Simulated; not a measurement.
**Charge state +1 of N_i (4-fold void) in AlN (F-43m)**

How does the lattice of AlN (F-43m) respond to N_i (4-fold void) at charge +1, and which states lie at the filling edge? The model is a cell of 54 host atoms with 1 N put in.

Main program and level: unnamed code; plane-wave PAW DFT, r2SCAN; relaxation and single points of a defect supercell at fixed charge in a uniform background.

**1. Starting point**

The cell holds 55 atoms: 27 Al and 28 N. Its edges and angles: a = 9.269 Å, b = 9.269 Å, c = 9.269 Å, α = 60.0°, β = 60.0°, γ = 60.0°. It derives from AlN (space group F-43m). Nearest the centre at fractional (0.250, 0.917, 0.250): N55 at 0.00 Å, Al21 at 1.89 Å, Al19 at 1.89 Å, Al3 at 1.89 Å, Al33 at 1.89 Å, N20 at 2.18 Å, N4 at 2.18 Å, N2 at 2.18 Å. The cell carries charge +1.

Coordinates:

```xyz
55
Lattice="0.0000 6.5542 6.5542 6.5542 0.0000 6.5542 6.5542 6.5542 0.0000" Properties=species:S:1:pos:R:3 pbc="T T T"
Al    0.0000    0.0000    0.0000
N     1.0924    1.0924    1.0924
Al    2.1847    2.1847    0.0000
N     3.2771    3.2771    1.0924
Al    4.3695    4.3695    0.0000
N     5.4618    5.4618    1.0924
Al    2.1847    0.0000    2.1847
N     3.2771    1.0924    3.2771
Al    4.3695    2.1847    2.1847
N     5.4618    3.2771    3.2771
Al    6.5542    4.3695    2.1847
N     7.6466    5.4618    3.2771
Al    4.3695    0.0000    4.3695
N     5.4618    1.0924    5.4618
Al    6.5542    2.1847    4.3695
N     7.6466    3.2771    5.4618
Al    8.7389    4.3695    4.3695
N     9.8313    5.4618    5.4618
Al    0.0000    2.1847    2.1847
N     1.0924    3.2771    3.2771
Al    2.1847    4.3695    2.1847
N     3.2771    5.4618    3.2771
Al    4.3695    6.5542    2.1847
N     5.4618    7.6466    3.2771
Al    2.1847    2.1847    4.3695
N     3.2771    3.2771    5.4618
Al    4.3695    4.3695    4.3695
N     5.4618    5.4618    5.4618
Al    6.5542    6.5542    4.3695
N     7.6466    7.6466    5.4618
Al    4.3695    2.1847    6.5542
N     5.4618    3.2771    7.6466
Al    6.5542    4.3695    6.5542
N     7.6466    5.4618    7.6466
Al    8.7389    6.5542    6.5542
N     9.8313    7.6466    7.6466
Al    0.0000    4.3695    4.3695
N     1.0924    5.4618    5.4618
Al    2.1847    6.5542    4.3695
N     3.2771    7.6466    5.4618
Al    4.3695    8.7389    4.3695
N     5.4618    9.8313    5.4618
Al    2.1847    4.3695    6.5542
N     3.2771    5.4618    7.6466
Al    4.3695    6.5542    6.5542
N     5.4618    7.6466    7.6466
Al    6.5542    8.7389    6.5542
N     7.6466    9.8313    7.6466
Al    4.3695    4.3695    8.7389
N     5.4618    5.4618    9.8313
Al    6.5542    6.5542    8.7389
N     7.6466    7.6466    9.8313
Al    8.7389    8.7389    8.7389
N     9.8313    9.8313    9.8313
N     7.6466    3.2771    7.6466
```

Known beforehand: the electronic dielectric constant, 4.64, and the static one, 8.51, computed on the host (DFPT, PBEsol, on the r2SCAN cell), and a cell off the functional's own equilibrium shifts the ionic part.

The cell's shortest repeat is 9.3 Å.

Spin is on, and the cell's moment is fixed at 2 μB.

**2. Relaxing the atoms, r2SCAN**

Each atom starts 0.05 Å or so off its site in a random direction: a symmetric start keeps its symmetry, and would miss off-centre moves and Jahn–Teller distortions. Forces are taken at one point at (¼, ¼, ¼). The cell holds 1 electron fewer than the neutral one, with a uniform background that keeps it neutral on the whole. The moment is locked at 2 μB to get this spin state; other moments, where tried, are runs of their own.

Contents of qp1_M2.relax/input.yaml:

```yaml
crystal:
  lattice:
    - [0.0, 2.18472995, 2.18472995]
    - [2.18472995, 0.0, 2.18472995]
    - [2.18472995, 2.18472995, 0.0]
  atoms:
    - { symbol: Al, position: [0.0, 0.0, 0.0] }
    - { symbol: "N", position: [0.25, 0.25, 0.25] }
  supercell: [3, 3, 3]
  defects: [{ interstitial: { symbol: "N", position: [0.25, 0.916667, 0.25] } }]
total_charge: 1
basis:
  ecutwfc: 500
  xc_grid: 2
hamiltonian:
  xc: r2scan
  pseudopotentials: { kind: paw, paw: { folder: soft_1 } }
kpoints:
  mp_grid: { grid: [1, 1, 1], shift: [0.25, 0.25, 0.25] }
magnetization:
  spin_polarized: true
  initial_magnetization: 2
  spin_locking: { lock_magnetization: hard }
scf:
  occupations: { method: fixed }
  max_iter: 100
output:
  forces: true
  charged_corrections: { epsilon: 4.64, static_epsilon: 8.51 }
relax:
  f_tol: 0.02
  max_steps: 80
  random_displacement: { amplitude: 0.05, seed: 5408 }
checkpoint:
  write: "../qp1_M2.relax.run"
  compress: false
  write_wavefunctions: true
  write_every: 100000
```

Run with:

```sh
$ dft run input.yaml --threads 4 --pin off --max-ram 7536MiB --backend cpu --events-out ev --progress --plain --runs-dir out
```

Numbers of over 12 decimals in the logs are rounded to 6 here.

The log of the run:

```text
[... repeated set-up lines and file paths are left out, and long positions are rounded to six places ...]
Warning: This run holds its total moment fixed (magnetization.spin_locking.lock_magnetization: hard) and mixes its density by anderson or broyden (scf.mixing.algorithm, typed or taken by auto). [...]
Engine: dft, x86_64-unknown-linux-gnu
Pseudopotentials: kind: paw
Pseudopotential: Al, paw, valence charge 3, recommended cutoff 500 eV (meta_gga), soft_1/Al.paw
Pseudopotential: N, paw, valence charge 5, recommended cutoff 500 eV (meta_gga), soft_1/N.paw
Functional definition: r2SCAN
  parameter k0 = 0.174
  parameter k1 = 0.065
  parameter a1 = 4.9479
  exchange = r2scan_x(k0 = k0, k1 = k1, a1 = a1)
  correlation = r2scan_c
Crystal: 55 atoms, lattice volume = 563.102 Å³
Basis set: ecut = 500 eV, 14331 PW (Γ), exchange–correlation on 144×144×144 points (8 copies of the dense FFT grid, shifted against one another)
Bands: 166, of which v1, the nominal top of the filled ones, is band 110 counted from 1 (109 counted from 0)
Symmetry: 1 space group operations
k-points: 1
Non-local potential: Al, projectors of the file, l = 0: 2, l = 1: 2, l = 2: 1
Non-local potential: N, projectors of the file, l = 0: 2, l = 1: 2, l = 2: 1
PAW form: soft (Blöchl's): semilocal exchange-correlation on the pseudo side does not see the compensation charge
PAW frozen core: Al, regenerated for the run's functional (the file was generated under x = pbe(κ = 0.804, μ = 0.219515), c = pbe(β = 0.066725))
PAW frozen core: N, regenerated for the run's functional (the file was generated under x = pbe(κ = 0.804, μ = 0.219515), c = pbe(β = 0.066725))
PAW one-centre angular grid: Al, 302 points (default); XC on 160 Gauss nodes
PAW one-centre angular grid: N, 302 points (default); XC on 160 Gauss nodes
Initial density: superposition of atomic densities (chi_scale 0.1, normalization cell, long waves kept (reshape's long-wave potential 0.17 eV rms))
Starting moments: Σ|m| = 2 μB on 55 of 55 sites
Initial wavefunctions: pseudopotential atomic-orbital guess
Functional: x = r2scan, c = r2scan; τ floored in thin density (d = 2e-4 eV/Å³)
SCF iter   1: F=—  HF=-25478.964205 eV  |F-HF|=—  |Δ(HF+E_count)|=         —  Δρ=7.22e-2 (↑7.14e-2 ↓7.22e-2)  dr2=1.38e2  dr2_τ=3.90e0  dr2_m=1.03e0  M=2.000 μB ∫|m|=2.018 μB  β_m=1.20  ethr=3.10e-3  ⟨swp⟩=5.0  Hψ=1084  notcnv=0  defer=106
preconditioner: auto → Resta (q_TF=auto, 2.333 Å⁻¹)  ε∞=3.3  [insulator: Δε(μ)=0.254 eV  Ē_g=15.342 eV  n_scr=112 (ndim 8)  ℏωp=23.2 eV  f_vac=0.000  ε∞_Penn≈3.3]
spin=Collinear: Resta preconditioning applied to the charge; magnetization (m = ρ↑ − ρ↓) channel mixes plain (no charge-response kernel on spin).
SCF iter   2: F=—  HF=-25452.043836 eV  |F-HF|=—  |Δ(HF+E_count)|=    2.69e1  Δρ=3.63e-2 (↑3.63e-2 ↓3.58e-2)  dr2=3.63e1  dr2_τ=3.27e-1  dr2_m=1.33e-2  M=2.000 μB ∫|m|=2.170 μB  β_m=1.20  ethr=3.10e-3  ⟨swp⟩=3.0  Hψ=580  notcnv=0  defer=108  κ⁻¹=1.0e0(r=1)
SCF iter   3: F=—  HF=-25448.029418 eV  |F-HF|=—  |Δ(HF+E_count)|=    4.01e0  Δρ=1.86e-2 (↑1.83e-2 ↓1.86e-2)  dr2=5.09e0  dr2_τ=5.09e-2  dr2_m=1.53e-2  M=2.000 μB ∫|m|=2.232 μB  β_m=1.20  ethr=3.10e-3  ⟨swp⟩=2.5  Hψ=519  notcnv=0  defer=104  κ⁻¹=6.4e-2(r=2)
SCF iter   4: F=—  HF=-25448.525792 eV  |F-HF|=—  |Δ(HF+E_count)|=   4.96e-1  Δρ=1.22e-2 (↑1.22e-2 ↓1.20e-2)  dr2=1.71e0  dr2_τ=2.63e-2  dr2_m=4.22e-3  M=2.000 μB ∫|m|=2.225 μB  β_m=1.20  ethr=2.31e-3  ⟨swp⟩=2.0  Hψ=406  notcnv=0  defer=106  κ⁻¹=1.2e-2(r=3)
SCF iter   5: F=—  HF=-25448.685226 eV  |F-HF|=—  |Δ(HF+E_count)|=   1.59e-1  Δρ=5.13e-3 (↑4.88e-3 ↓5.13e-3)  dr2=3.05e-1  dr2_τ=5.97e-3  dr2_m=2.63e-3  M=2.000 μB ∫|m|=2.204 μB  β_m=1.20  ethr=7.79e-4  ⟨swp⟩=2.0  Hψ=237  notcnv=0  defer=107  κ⁻¹=2.4e-3(r=4)
SCF iter   6: F=—  HF=-25448.727567 eV  |F-HF|=—  |Δ(HF+E_count)|=   4.23e-2  Δρ=1.42e-3 (↑1.42e-3 ↓1.19e-3)  dr2=2.66e-2  dr2_τ=5.45e-4  dr2_m=1.34e-3  M=2.000 μB ∫|m|=2.207 μB  β_m=1.20  ethr=1.39e-4  ⟨swp⟩=2.0  Hψ=456  notcnv=0  defer=108  κ⁻¹=3.9e-4(r=5)
SCF iter   7: F=—  HF=-25448.731302 eV  |F-HF|=—  |Δ(HF+E_count)|=   3.74e-3  Δρ=7.63e-4 (↑7.63e-4 ↓7.15e-4)  dr2=7.32e-3  dr2_τ=1.29e-4  dr2_m=1.32e-4  M=2.000 μB ∫|m|=2.206 μB  β_m=1.20  ethr=1.21e-5  ⟨swp⟩=2.0  Hψ=514  notcnv=0  defer=108  κ⁻¹=9.3e-5(r=6)
SCF iter   8: F=—  HF=-25448.732153 eV  |F-HF|=—  |Δ(HF+E_count)|=   8.51e-4  Δρ=4.36e-4 (↑3.98e-4 ↓4.36e-4)  dr2=1.86e-3  dr2_τ=3.62e-5  dr2_m=9.84e-5  M=2.000 μB ∫|m|=2.207 μB  β_m=1.20  ethr=3.33e-6  ⟨swp⟩=2.0  Hψ=506  notcnv=0  defer=108  κ⁻¹=1.7e-5(r=7)
SCF iter   9: F=—  HF=-25448.732903 eV  |F-HF|=—  |Δ(HF+E_count)|=   7.50e-4  Δρ=2.59e-4 (↑2.59e-4 ↓2.46e-4)  dr2=8.32e-4  dr2_τ=1.27e-5  dr2_m=2.22e-5  M=2.000 μB ∫|m|=2.206 μB  β_m=1.20  ethr=8.47e-7  ⟨swp⟩=2.0  Hψ=456  notcnv=0  defer=108  κ⁻¹=4.1e-6(r=8)
SCF iter  10: F=—  HF=-25448.733063 eV  |F-HF|=—  |Δ(HF+E_count)|=   1.60e-4  Δρ=1.37e-4 (↑1.22e-4 ↓1.37e-4)  dr2=1.92e-4  dr2_τ=3.67e-6  dr2_m=6.65e-6  M=2.000 μB ∫|m|=2.206 μB  β_m=1.20  ethr=3.78e-7  ⟨swp⟩=2.0  Hψ=456  notcnv=0  defer=108  κ⁻¹=3.4e-6(r=8)
SCF iter  11: F=—  HF=-25448.733170 eV  |F-HF|=—  |Δ(HF+E_count)|=   1.07e-4  Δρ=3.81e-5 (↑3.25e-5 ↓3.81e-5)  dr2=1.96e-5  dr2_τ=3.17e-7  dr2_m=8.83e-7  M=2.000 μB ∫|m|=2.206 μB  β_m=1.20  ethr=8.75e-8  ⟨swp⟩=2.0  Hψ=430  notcnv=0  defer=108  κ⁻¹=2.6e-5(r=8)
SCF iter  12: F=-25448.733174 eV  HF=-25448.733176 eV  |F-HF|=2.17e-6  |Δ(HF+E_count)|=   5.80e-6  Δρ=2.09e-5 (↑2.01e-5 ↓2.09e-5)  dr2=5.56e-6  dr2_τ=1.13e-7  dr2_m=5.38e-8  M=2.000 μB ∫|m|=2.206 μB  ethr=4.55e-9  ⟨swp⟩=3.0  Hψ=780  notcnv=0
SCF 1 converged in 12 iterations: F = -25448.733174 eV  dr2 = 5.56e-6
  greatest PAW one-centre occupation: 0.882 electrons in one spin orbital (limit 2), on the N atom at site 54 (counted from 0), in its partial waves of l = 0
relax step   1: F+E_penalty+E_count = -25448.73317407 eV  Δ(F+E_penalty+E_count) = +0.000e0 eV  max|allowed force component| = 2.095e0 eV/Å  Δτ_max = 0.0000 Å  (12 SCF iters, dr2 threshold 1.00e-5 eV, accepted)
[... the SCF cycles and remarks between the steps are left out from here to the last step ...]
relax step   2: F+E_penalty+E_count = -25450.25418510 eV  Δ(F+E_penalty+E_count) = -1.521e0 eV  max|allowed force component| = 1.524e0 eV/Å  Δτ_max = 0.0771 Å  (8 SCF iters, dr2 threshold 1.00e-4 eV, accepted)
relax step   3: F+E_penalty+E_count = -25450.83823715 eV  Δ(F+E_penalty+E_count) = -5.841e-1 eV  max|allowed force component| = 9.394e-1 eV/Å  Δτ_max = 0.1298 Å  (8 SCF iters, dr2 threshold 1.00e-4 eV, accepted)
[...]
SCF iter   1: F=—  HF=-25454.116654 eV  |F-HF|=—  |Δ(HF+E_count)|=         —  Δρ=6.82e-4 (↑6.82e-4 ↓5.71e-4)  dr2=2.24e-3  dr2_τ=1.90e-3  dr2_m=1.30e-3  M=2.000 μB ∫|m|=2.134 μB  β_m=1.20  ethr=1.03e-5  ⟨swp⟩=5.0  Hψ=826  notcnv=0  defer=108
SCF iter   2: F=—  HF=-25454.120785 eV  |F-HF|=—  |Δ(HF+E_count)|=   4.13e-3  Δρ=2.71e-4 (↑2.71e-4 ↓2.57e-4)  dr2=1.02e-3  dr2_τ=6.72e-6  dr2_m=2.86e-5  M=2.000 μB ∫|m|=2.135 μB  β_m=1.20  ethr=1.02e-6  ⟨swp⟩=3.0  Hψ=656  notcnv=0  defer=108  κ⁻¹=1.0e0(r=1)
SCF iter   3: F=—  HF=-25454.120714 eV  |F-HF|=—  |Δ(HF+E_count)|=   7.11e-5  Δρ=1.71e-4 (↑1.71e-4 ↓1.71e-4)  dr2=4.69e-4  dr2_τ=1.77e-6  dr2_m=8.17e-7  M=2.000 μB ∫|m|=2.135 μB  β_m=1.20  ethr=4.66e-7  ⟨swp⟩=2.0  Hψ=450  notcnv=0  defer=102  κ⁻¹=4.3e-2(r=2)
SCF iter   4: F=—  HF=-25454.120674 eV  |F-HF|=—  |Δ(HF+E_count)|=   3.99e-5  Δρ=5.74e-5 (↑5.58e-5 ↓5.74e-5)  dr2=4.53e-5  dr2_τ=4.53e-7  dr2_m=1.45e-6  M=2.000 μB ∫|m|=2.135 μB  β_m=1.20  ethr=2.13e-7  ⟨swp⟩=2.0  Hψ=451  notcnv=0  defer=102  κ⁻¹=9.6e-3(r=3)
SCF iter   5: F=—  HF=-25454.120445 eV  |F-HF|=—  |Δ(HF+E_count)|=   2.29e-4  Δρ=2.85e-5 (↑2.85e-5 ↓2.61e-5)  dr2=9.10e-6  dr2_τ=1.06e-7  dr2_m=1.01e-7  M=2.000 μB ∫|m|=2.135 μB  β_m=1.20  ethr=2.06e-8  ⟨swp⟩=2.0  Hψ=410  notcnv=0  defer=102  κ⁻¹=1.5e-3(r=4)
SCF iter   6: F=—  HF=-25454.120447 eV  |F-HF|=—  |Δ(HF+E_count)|=   1.38e-6  Δρ=1.54e-5 (↑1.30e-5 ↓1.54e-5)  dr2=2.11e-6  dr2_τ=3.21e-8  dr2_m=5.63e-8  M=2.000 μB ∫|m|=2.135 μB  β_m=1.20  ethr=4.13e-9  ⟨swp⟩=2.0  Hψ=408  notcnv=0  defer=102  κ⁻¹=3.6e-4(r=5)
SCF iter   7: F=—  HF=-25454.120448 eV  |F-HF|=—  |Δ(HF+E_count)|=   8.13e-7  Δρ=6.01e-6 (↑5.36e-6 ↓6.01e-6)  dr2=3.98e-7  dr2_τ=5.48e-9  dr2_m=3.02e-9  M=2.000 μB ∫|m|=2.135 μB  β_m=1.20  ethr=9.58e-10  ⟨swp⟩=2.0  Hψ=410  notcnv=0  defer=102  κ⁻¹=5.1e-5(r=6)
SCF iter   8: F=-25454.120448 eV  HF=-25454.120448 eV  |F-HF|=2.65e-8  |Δ(HF+E_count)|=   1.43e-7  Δρ=1.91e-6 (↑1.82e-6 ↓1.91e-6)  dr2=3.99e-8  dr2_τ=9.49e-10  dr2_m=1.34e-9  M=2.000 μB ∫|m|=2.135 μB  ethr=4.55e-11  ⟨swp⟩=4.0  Hψ=929  notcnv=0
SCF 17 converged in 8 iterations: F = -25454.120448 eV  dr2 = 3.99e-8
relax step  17: F+E_penalty+E_count = -25454.12044773 eV  Δ(F+E_penalty+E_count) = -8.788e-4 eV  max|allowed force component| = 8.727e-3 eV/Å  Δτ_max = 0.0128 Å  (8 SCF iters, accepted)
NSCF: frozen V_eff on 1 k-points
the band table was solved once a step of the walk had ended and its energy, with any forces and stress, was formed, with the checks that follow a solve (1901 applications of the Hamiltonian). They found nothing against the state; [...]
iter 1 solved again at ethr=1.81e-11 eV; its pass at ethr=3.10e-3 eV (dr2=3.99e-8 eV) is discarded
SCF iter   1: F=—  HF=-25454.120448 eV  |F-HF|=—  |Δ(HF+E_count)|=         —  Δρ=1.91e-6 (↑1.82e-6 ↓1.91e-6)  dr2=3.99e-8  dr2_τ=9.49e-10  dr2_m=1.34e-9  M=2.000 μB ∫|m|=2.135 μB  β_m=1.20  ethr=1.81e-11  ⟨swp⟩=1.0  Hψ=922  notcnv=0
SCF iter   2: F=-25454.120448 eV  HF=-25454.120448 eV  |F-HF|=1.46e-8  |Δ(HF+E_count)|=   1.64e-8  Δρ=1.32e-6 (↑1.30e-6 ↓1.32e-6)  dr2=2.17e-8  dr2_τ=2.90e-10  dr2_m=5.34e-11  M=2.000 μB ∫|m|=2.135 μB  ethr=1.81e-11  ⟨swp⟩=3.0  Hψ=737  notcnv=0
SCF 18 converged in 2 iterations: F = -25454.120448 eV  dr2 = 2.17e-8
NSCF: frozen V_eff on 1 k-points
the band table was solved once a step of the walk had ended and its energy, with any forces and stress, was formed, with the checks that follow a solve (1299 applications of the Hamiltonian). They found nothing against the state; [...]
SCF converged after 2 iterations
Stability not checked: this state was not tested for a lower state beside it, because the mixer in use, unlike msr1, does not test its closes by its own steps (another_mixer; see scf.mixing.algorithm and scf.lower_state_search)
Magnetization: 2.0000 μB (111.0000 up, 109.0000 down)
Absolute magnetization: 2.1373 μB (∫|ρ↑−ρ↓|, with the PAW one-centre terms)
Spin contamination: 0.0110 ħ² per cell (⟨S²⟩ above its minimum at these occupations)
Per-site moments (μB) at R_I (Å): [(-5.904861816611631e-7, 0.776594), (0.013050, 0.758226), (0.00984056, 0.758226), [... 52 left out ...]
Free energy (F): -25454.120448 eV
Harris-Foulkes:  -25454.120448 eV  (|F-HF|=1.46e-8)
Internal energy: -25454.120448 eV  (E = F + TS)
E sigma→0 (E₀):  -25454.120448 eV
Fermi energy:    7.465666 (↑ 7.465666, ↓ 6.824423) eV
--- Per-component energies (eV) ---
  E_band       = 318.155533
  E_kinetic    = 4399.911012
  E_local      = -5950.075251  (includes V_loc(G=0)·N_el)
  E_nonlocal   = 1214.641683
  E_hartree    = 2212.559344
  E_xc         = -2652.612985
  E_vxc        = -3256.778180  (∫ρ·V_xc dr)
  E_paw        = -16467.157356  (= ΣΔE_a)
  E_vpaw       = -688.695079  (= ΣTr[D̂ρ^β])
  E_aug_tail   = -0.000162  (compensation charges beyond the density's cutoff)
  E_vtau       = 174.031706  (kinetic-family band-sum trace: ∫τ·v_τ [+ j·A + Jᵃ·Aᵃ] dr)
  E_ewald      = -8208.936000
  E_core_change = -2.450733  (= ΣΔE_core)
  E_smearing   = -0.000000  (= −TS)
  E_closure    = 0.000000  (closes the sum)
  E_deformation_potential = 17.392568  (in the stress; not in F)
  Σ components = -25454.120448   (vs F -25454.120448, Δ=0.00e0)
--- Forces (eV/Å), atoms counted from 1 ---
  atom   1  Al    -0.00181158     0.00242654    -0.00427983
  atom   2  N      0.00311519    -0.00513877     0.00022844
  atom   3  Al     0.00346499    -0.00030665     0.00543910
  atom   4  N     -0.00808495    -0.00599221    -0.00569426
  [... 14 atoms left out ...]
  atom  19  Al     0.00433272     0.00401351    -0.00544723
  atom  20  N      0.00345160     0.00400121    -0.00295086
  atom  21  Al     0.00290920     0.00322528     0.00521482
  [... 10 atoms left out ...]
  atom  32  N     -0.00523320     0.00242039     0.00043307
  atom  33  Al     0.00109435     0.00217291     0.00424595
  atom  34  N     -0.00511287    -0.00776029    -0.00536905
  [... 20 atoms left out ...]
  atom  55  N     -0.00054948     0.00178555    -0.00335905
  max |Σ_I F_I| component: 1.98e-2 eV/Å
--- Charged-cell corrections in eV (Makov–Payne, q = +1.000 e, ε = 8.510) ---
  F (periodic)     = -25454.120448  (uncorrected; the corrections below are reported, never added to it)
  E_corr1          = +0.295917  (monopole, q²α_M/2εL)
  F Makov-Payne    = -25453.824531  (F + E_corr1; no measured alignment; for a localised charge, not one spread in a band: unchecked)
  no potential alignment in this run, which stands beside a crystal: run the host's input off dft write-host-input, and read the two finished runs by dft place-levels (neither reads a slab, a wire or a sheet, whose cell leaves a vacuum)
--- Band table (eV) ---
  k-point 0 ↑: bands = ["-14.6643", "-8.7327", "-8.0491", "-7.7209", [... 158 left out ...] "18.5745", "18.8742", "18.9743", "19.0557"]
  k-point 0 ↓: bands = ["-13.5551", "-8.7178", "-8.0254", "-7.6818", [... 158 left out ...] "18.6283", "18.9084", "19.0030", "19.0938"]
--- Relaxed structure (17 steps of the walk, 16 accepted, 0 SCFs on fresh bases) ---
  F+E_penalty+E_count = -25454.12044773 eV   max|allowed force component| = 8.727e-3 eV/Å
  atoms:
    - { symbol: Al, position: [0.001922, 0.004210, -0.002222] }
    - { symbol: N, position: [0.087676, 0.092538, 0.073772] }
    - { symbol: Al, position: [-0.002235, 0.039642, 0.314841] }
    - { symbol: N, position: [0.087188, 0.091685, 0.415390] }
    [... 14 atoms left out ...]
    - { symbol: Al, position: [0.337991, 0.005428, -0.006096] }
    - { symbol: N, position: [0.419275, 0.086749, 0.081440] }
    - { symbol: Al, position: [0.337765, 0.005213, 0.330667] }
    [... 10 atoms left out ...]
    - { symbol: N, position: [0.425097, 0.755119, 0.073776] }
    - { symbol: Al, position: [0.372208, 0.665200, 0.314842] }
    - { symbol: N, position: [0.424239, 0.754638, 0.415382] }
    [... 20 atoms left out ...]
    - { symbol: N, position: [0.134359, 0.801800, 0.362700] }
```

It took 4.6 min on 4 threads of Intel Xeon Platinum 8259CL at 2.50GHz (Skylake/Cascade Lake), shared host; peak memory 1.9 GiB; 17 min of CPU time.

Relaxation path:

```tsv
step	energy less that of the first step (eV)	largest force component (eV/Å)
1	0.0000	2.0951
2	-1.5210	1.5242
3	-2.1051	0.9394
4	-2.2153	0.8480
5	-2.3272	1.5193
6	-2.5297	2.2228
7	-3.2023	2.5823
8	-3.5063	2.3497
9	-3.8938	3.3228
10	-4.4860	1.8891
11	-4.9796	0.5845
12	-5.2515	0.5018
13	-5.3571	0.4220
14	-5.3813	0.1104
15	-5.3864	0.0774
16	-5.3850	0.2291
17	-5.3873	0.0087
```

Relaxation step 16 was tried and not accepted.

The atoms that moved most (Å, from the sites as typed, ahead of the random displacement, the mean shift of all atoms taken out):

```tsv
atom	dx	dy	dz	length
N55	-0.023	-0.022	-1.511	1.511
N16	0.010	0.009	-0.598	0.598
Al33	-0.139	0.130	0.245	0.310
Al3	0.130	-0.139	0.245	0.310
Al17	0.139	0.139	-0.171	0.261
Al15	-0.134	-0.134	-0.166	0.252
N32	-0.038	-0.011	0.089	0.097
N2	-0.011	-0.037	0.088	0.097
```

The largest force component ends at 0.0087 eV/Å, within the tolerance of 0.02 eV/Å. The energy fell by 5.39 eV, counted from the randomly displaced start.

Neighbours of N55 at the end:

```tsv
atom	distance (Å)
N16	1.272
Al3	1.858
Al33	1.858
Al15	2.575
Al17	2.626
N32	2.720
N2	2.720
N34	2.752
N4	2.752
```

Among the atoms that came to bonding distance: N16–N55 1.27 Å (from 2.18).

[end of part 1 of 2]

[Logs are printed without paths, hosts, clocks, repeated set-up lines and the standing remarks that a program may print on its own settings, such as how far it seeks lower states.]

[Hosts, paths, dates, database ids (printed as entryN), source tags and the programs' standing remarks are cut or masked in the printed files.]

[A defect's name tells the site on which it was built; relaxed atoms can leave that site.]

[For some hosts the program warned that the k-mesh of the response run may be too coarse for force constants and the static dielectric constant; such warnings are not shown here.]
